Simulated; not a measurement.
# Mg_i (4-fold void) (0) in a 96-atom cell of MgH2 (P4_2/mnm), part 2 of 2

Aim: the structure, spin and electronic states of Mg_i (4-fold void) in MgH2 (P4_2/mnm) with charge 0. The model is a cell of 96 host atoms with 1 Mg put in.

Plane-wave PAW DFT, PBE; relaxation and single points of a defect supercell.

So far: The starting structure; Geometry, PBE.

## (3) Single point

Level of this step: plane-wave PAW DFT, PBE; single point of a neutral defect supercell on the structure relaxed with PBE.

The relaxed structure is kept and the sampling changed to a 2×2×2 shifted mesh. This run also reports how far each state near the gap is spread.

The sampling is now a 2×2×2 shifted mesh.

q0.point/input.yaml reads:

```yaml
crystal:
  checkpoint: "../q0.relax.run"
  host: checkpoint
basis:
  ecutwfc: 420
  xc_grid: 2
hamiltonian:
  xc: pbe
kpoints:
  mp_grid: { grid: [2, 2, 2], shift: [0.5, 0.5, 0.5] }
scf:
  occupations: { method: fermi_dirac, width: 0.01 }
  max_iter: 60
output:
  forces: true
  eigenvalues: true
  charged_corrections:
    epsilon: [3.95, 3.95, 4.0]
    static_epsilon: [11.34, 11.34, 8.61]
    defect_position: [0.4375, 0.6875, 0.5625]
  eigenstates: { localisation: true }
  populations: true
  band_densities: [{ bands: [v1, v1] }, { bands: [c1, c1] }]
  write_density: true
  write_potential: true
  volumetric_format: npy
  elf: true
checkpoint:
  read: "../q0.relax.run"
  write: "../q0.point.run"
  compress: false
  write_wavefunctions: false
  write_every: 100000
```

Command:

```sh
$ dft run input.yaml --threads 4 --pin off --max-ram 6594MiB --backend cpu --events-out ev --progress --plain --runs-dir out
```

Numbers of over 12 decimals in the logs are rounded to 6 here.

Log:

```text
[...]
crystal.checkpoint: the structure is that of <dir>, a `relax` run, at its step 11: its result, under pbe at a charge of 0 e; 97 atoms read, 0 with a starting moment; crystal.structure_sha256 for this input is
[...]
Crystal: 97 atoms, lattice volume = 983.289 Å³
Basis set: ecut = 420 eV, 19225 PW (Γ), exchange–correlation on 150×150×180 points (8 copies of the dense FFT grid, shifted against one another)
Bands: 294, of which v1, the nominal top of the filled ones, is band 197 counted from 1 (196 counted from 0)
Symmetry: 1 space group operations
[...]
k-points: 4 of 8 (time reversal used)
[...]
SCF iter   6: F=-64515.060577 eV  HF=-64515.060577 eV  |F-HF|=1.45e-8  |Δ(HF+E_count)|=   3.79e-7  Δρ=1.36e-6  dr2=2.22e-8  ethr=2.54e-11  ⟨swp⟩=16.2  Hψ=8646  notcnv=0
SCF 1 converged in 6 iterations: F = -64515.060577 eV  dr2 = 2.22e-8
[...]
SCF converged after 6 iterations
Free energy (F): -64515.060577 eV
[...]
Internal energy: -64515.060518 eV  (E = F + TS)
E sigma→0 (E₀):  -64515.060548 eV
Entropy (-TS):   -0.000059 eV (-0.001 meV/atom)
Fermi energy:    5.932799 eV
[...]
--- Forces (eV/Å), atoms counted from 1 ---
  atom   1  Mg     0.00254437     0.01316058    -0.04694951
  atom   2  Mg     0.00340601     0.01107890    -0.06262493
  [... 21 atoms left out ...]
  atom  24  H     -0.05111207     0.04832763     0.05215794
  [... 15 atoms left out ...]
  atom  40  Mg     0.01596439     0.01259245    -0.09814384
  [... 1 atom left out ...]
  atom  42  H     -0.07644903    -0.05747101     0.02980680
  [... 1 atom left out ...]
  atom  44  H      0.02300471    -0.01510191    -0.00776993
  [... 8 atoms left out ...]
  atom  53  H     -0.00502453    -0.02659311     0.00139206
  [... 28 atoms left out ...]
  atom  82  H     -0.00553692     0.02149101     0.01397316
  atom  83  H     -0.02061222     0.01597744    -0.01510547
  [... 3 atoms left out ...]
  atom  87  Mg    -0.01944599    -0.01172570    -0.10276429
  [... 5 atoms left out ...]
  atom  93  H      0.08258298     0.06370318     0.04136801
  [... 3 atoms left out ...]
  atom  97  Mg    -0.00078382    -0.00060615     0.01277783
  max |Σ_I F_I| component: 1.27e-4 eV/Å
--- Band table (eV) ---
[...]
[... further k-points left out ...]
--- Löwdin populations: 97 sites ---
  site symbol       q [e]
     0     Mg      8.5860
     1     Mg      8.5767
  [... 21 atoms left out ...]
    23      H      1.6792
  [... 15 atoms left out ...]
    39     Mg      8.6122
  [... 1 atom left out ...]
    41      H      1.6653
  [... 1 atom left out ...]
    43      H      1.6514
  [... 8 atoms left out ...]
    52      H      1.6669
  [... 28 atoms left out ...]
    81      H      1.6671
    82      H      1.6515
  [... 3 atoms left out ...]
    86     Mg      8.6173
  [... 5 atoms left out ...]
    92      H      1.6649
  [... 3 atoms left out ...]
    96     Mg      8.6463
  spilling = 0.007716 (of n_electrons = 394.000000)
--- Band densities, each state counted as filled ---
  window                                       electrons  max residual (eV)  cut levels
  bands: [v1, v1]                               2.000000             2.0e-9           0
  bands: [c1, c1]                               2.000000             2.4e-4           0
```

The job ended after 81 s (4 threads of Arm Neoverse V2, shared host; peak memory 4.7 GiB).

Under PBE at a 2×2×2 shifted mesh the largest force component on this structure is 0.11 eV/Å, so it isn't at rest in these settings.

From eigenstates.tsv, first k-point; energies on the run's zero. The participation number counts the atoms that a state is spread over, of 97; bands count from 0.

```tsv
spin	band	energy (eV)	occupation	participation	largest share on	share
both	191	1.675	2.00	48.6	H43	0.04
both	192	1.718	2.00	41.6	H66	0.04
both	193	1.745	2.00	48.8	H11	0.05
both	194	1.760	2.00	42.2	H60	0.04
both	195	1.892	2.00	60.6	H33	0.03
both	196	5.762	2.00	85.9	Mg85	0.02
both	197	6.005	0.00	79.6	H83	0.02
both	198	6.297	0.00	86.8	H82	0.02
both	199	6.423	0.00	48.4	H44	0.04
both	200	6.591	0.00	59.9	H93	0.04
both	201	6.623	0.00	76.3	H53	0.03
```

Under PBE at the first k-point of a 2×2×2 shifted mesh, the highest filled state is spread over 86 of 97 atoms, and the lowest empty one, 0.24 eV above it, is spread over 80 of 97 atoms.

Löwdin populations of the atoms near the centre, and their excess over far atoms of the same element, which can also hold differences between inequivalent host sites (the log counts sites from 0):

```tsv
atom	distance from the centre (Å)	electrons	excess
Mg97	0.72	8.646	0.066
H42	1.59	1.665	-0.017
H93	1.60	1.665	-0.018
H83	1.99	1.651	-0.031
H44	1.99	1.651	-0.031
H53	2.53	1.667	-0.016
H82	2.53	1.667	-0.016
Mg87	2.61	8.617	0.037
```

Smooth density of the highest filled band in the ac plane at fractional y = 0.688, through the centre, with atoms of H within 0.45 Å of it.

Values in units of 1e-3 Å⁻³, 13 rows by 16 columns, each cell a mean:
```
1.1 2.0 2.9 2.2 1.3 1.7 2.1 1.6 1.1 1.9 2.6 1.9 1.1 1.7 2.3 1.8
1.1 1.3 2.3 2.2 1.3 0.8 1.1 1.3 0.9 1.3 2.3 2.0 1.1 0.8 1.2 1.5
1.3 2.0 2.6 2.2 3.4 3.4 1.6 1.0 1.5 2.3 2.7 1.9 1.9 2.2 1.1 0.8
2.0 3.8 4.5 4.1 4.9 7.0 5.2 2.7 3.1 4.5 4.7 3.6 2.8 3.7 2.9 1.4
1.8 3.1 5.2 5.0 2.7 3.3 4.8 4.5 5.2 5.3 3.8 3.0 1.8 1.8 2.1 1.7
1.4 2.3 2.5 3.9 3.3 2.0 1.9 1.9 4.3 7.1 4.8 2.7 2.1 1.4 0.9 0.7
1.0 2.4 3.5 2.9 2.9 3.9 4.5 2.8 1.7 4.5 4.3 2.3 2.7 3.4 2.3 0.9
1.0 2.4 3.6 3.1 1.4 1.9 3.5 3.4 1.8 3.2 4.3 2.1 1.3 2.4 2.9 1.6
0.8 2.1 3.3 3.0 2.4 1.4 1.1 1.4 1.7 3.1 5.1 4.3 3.0 2.2 1.6 1.1
1.1 1.7 2.3 1.7 2.0 3.0 1.8 1.0 1.5 2.6 3.6 2.8 2.4 3.9 2.6 1.1
1.8 2.4 2.8 1.9 1.3 2.2 2.4 2.0 2.1 3.0 3.4 2.4 1.6 2.8 3.3 2.2
2.0 1.8 1.8 2.2 1.2 0.7 1.0 1.4 2.1 1.8 1.9 2.4 1.2 0.8 1.2 1.5
1.4 2.7 2.6 2.0 1.7 1.5 1.2 0.9 1.5 2.6 2.2 1.7 1.8 1.6 1.3 0.9
```
Columns run along a (10.9 Å), rows up along c (12.8 Å). Atoms in or near the plane, at fractional coordinates: H at (0.02, 0.37), H at (0.02, 0.88), H at (0.53, 0.36), H at (0.53, 0.87).

Smooth density of the lowest empty band in the ac plane at fractional y = 0.688, through the centre, with atoms of H within 0.45 Å of it.

Ten steps, logarithmic in the rise over the least value, from '_' (0.02 × 1e-2 Å⁻³) to '@' (1.12 × 1e-2 Å⁻³), each cell a mean:
```
++++++********************++++++++++++****++==----==++++****++
**++++++****++++======++++++++++++==++++++++==::__..--++++****
**++--==++****++==::::--====++++++====++++**++==--..::--==++**
++++====++++++**##**++--::--==========++++++++**++++==----====
++**************##%%%%##++====++**********++++++******==----==
++######%%%%####%%@@@@@@%%******############**++****##**==--==
**##%%%%%%%%%%%%%%@@@@@@@@%%######%%%%%%%%%%####**######++====
++##%%@@@@@@%%####%%@@@@@@%%%%##%%%%%%%%%%%%####****##****==--
==++####%%@@@@%%**++**%%%%%%%%%%%%%%%%%%######**++++++++++==--
==++****##%%%%%%%%**==++****####%%@@@@@@%%##**++------====----
==++**######%%%%%%%%####**++++**##%%@@@@@@%%##**++==------::--
==++**########%%%%%%%%%%%%%%##****%%@@@@%%%%##******++++==----
==++**##############%%%%@@%%%%####%%%%%%%%##++==++******++==--
++++**########**++++**##%%%%%%%%####%%%%%%##++::==++******++++
++****########**++::--++**####%%######%%%%%%##**++++********++
==++****######****++----==++****######%%%%%%%%%%####******++==
----==++****++++****++==----==++++****##%%########%%##**++++==
--====++++++++==++******++======++++****####****####%%##**++--
--==++++++++++++++********++++++++****************######**++==
====++++++++++====++++******++++++********++++++++**####****++
++++====++++++==------==++++++++++++++++****++----==++****++++
++**++====++++++++==--::--====++++++++==++++**++--::--==++++++
++******++++++****++++==----==++++****++++++++++====--======++
++++******************++++======++++******++++++++++++++++++++
```
Columns run along a (10.9 Å), rows up along c (12.8 Å). Atoms in or near the plane, at fractional coordinates: H at (0.02, 0.37), H at (0.02, 0.88), H at (0.53, 0.36), H at (0.53, 0.87).

ELF in the ac plane at fractional y = 0.688, through the centre, with atoms of H within 0.45 Å of it. It is the smooth field of the valence electrons, not physical close to the nuclei.

Ten even steps from '_' (0.26 × 1e-1) to '@' (9.98 × 1e-1), each cell a mean:
```
**--____==%%@@@@%%==..__::**%%##==..__::**@@@@%%**::__..==##%%
@@@@**....++%%@@@@@@==....##@@@@@@%%--..--##@@@@@@##::..++@@@@
@@@@@@++____::++%%@@##::__--%%@@@@@@%%==__..++%%@@%%==__..##@@
%%@@@@##..______..----..____--##@@@@@@**________::==--____..++
::==**++..__..::..____________..--++**==..__::::..____________
______________....____..::::..______....____..::::____..::..__
::______..::::..______::++####==..____..::--::________::**##++
**..____..==##%%##==::..--**%%%%++______::**%%##==..__..**%%%%
**..__..__..**@@@@@@**::__..--++++::__......##@@@@##::__..++##
::..__::--....++@@@@@@==________..::____..__..**@@@@**..____..
________....____==****==____::--..__..::..____..==++==..______
______..::::::::..........__..::::..__==####++::......__....__
++::__..++%%@@@@##--____..====::..____--%%@@@@%%++..__..==##%%
@@@@++....**@@@@@@%%--__..**@@@@##++::..++%%@@@@%%==__..++@@@@
@@@@@@**....==##@@@@**..__==@@@@@@@@##--..--**%%%%**..__::##@@
@@@@@@%%..______::==--..____--%%@@@@@@**..____..::::______::**
::==**++..__..::..____________..==**##==..__..::..____________
______..______::--..__..::::..______....____..----..__..--::__
::______::--::..______..**%%**==..____..::--....::..__::**##**
**..____::##@@%%++::____==%%@@##--____..++%%%%**::____..**%%@@
**..__..__--%%@@@@%%==__..==**##::__......**@@@@@@**..__::++##
--..__::--..::##@@@@##::____..::..__::--::..++@@@@@@++..____::
________....__..==**++::______________..::..__--****==..______
________..::::::::....____....________......::::......__......
```
Columns run along a (10.9 Å), rows up along c (12.8 Å). Atoms in or near the plane, at fractional coordinates: H at (0.02, 0.37), H at (0.02, 0.88), H at (0.53, 0.36), H at (0.53, 0.87).

From the caveats of place-levels on the PBE run of this state at a 2×2×2 shifted mesh, each cut to its opening words:

- charge 0: its sublattices stand up to 0.0149 Å off the host's, which by the two runs' forces adds about +0.02 eV to its energy against the host's, and moves the band [...]

## (4) Outcome

- charge: 0
- total moment: none, the run has no spin polarisation
- energy gained in the first finished relaxation of this state as set up: 3.62 eV, from the start as set up
- largest displacement from the places given at the start: 0.72 Å
- neighbours of Mg97: H 1.84, H 1.84, H 1.98, H 1.98, H 1.99, H 1.99 Å
- highest filled state at the first k-point: spread over 86 of 97 atoms
- lowest empty state at the first k-point: 0.24 eV above it, spread over 80 of 97 atoms

In words: At charge 0 the cell relaxes by 3.62 eV from its start (a figure that depends in part on that start) in its first finished relaxation; after the last one (PBE) atoms stand up to 0.72 Å from the places given at the start; at the first k-point the highest filled state is spread over 86 of 97 atoms and the lowest empty one lies 0.24 eV above it. place-levels (PBE) holds charge 0 at 0 μB, and puts (+1/0) at 3.67 eV and (0/−1) at 3.74 eV (with band filling) above the valence top, with a gap of 3.72 eV. The energy fell by 3.616 eV from the randomly displaced start; against the sites as typed, Mg97 ends farthest off, by 0.72 Å, once the mean shift is taken out. Mg97 ends 0.72 Å from where it was put, so the defect's name tells the start alone. What this leaves open: PBE makes the gap too small and tends to spread out bound carriers; force components of up to 0.11 eV/Å remain in a run at the final settings.

[Logs are printed without paths, hosts, clocks, repeated set-up lines and the standing remarks that a program may print on its own settings, such as how far it seeks lower states.]

[Hosts, paths, dates, database ids (printed as entryN), source tags and the programs' standing remarks are cut or masked in the printed files.]

[A defect's name tells the site on which it was built; relaxed atoms can leave that site.]

[For some hosts the program warned that the k-mesh of the response run may be too coarse for force constants and the static dielectric constant; such warnings are not shown here.]
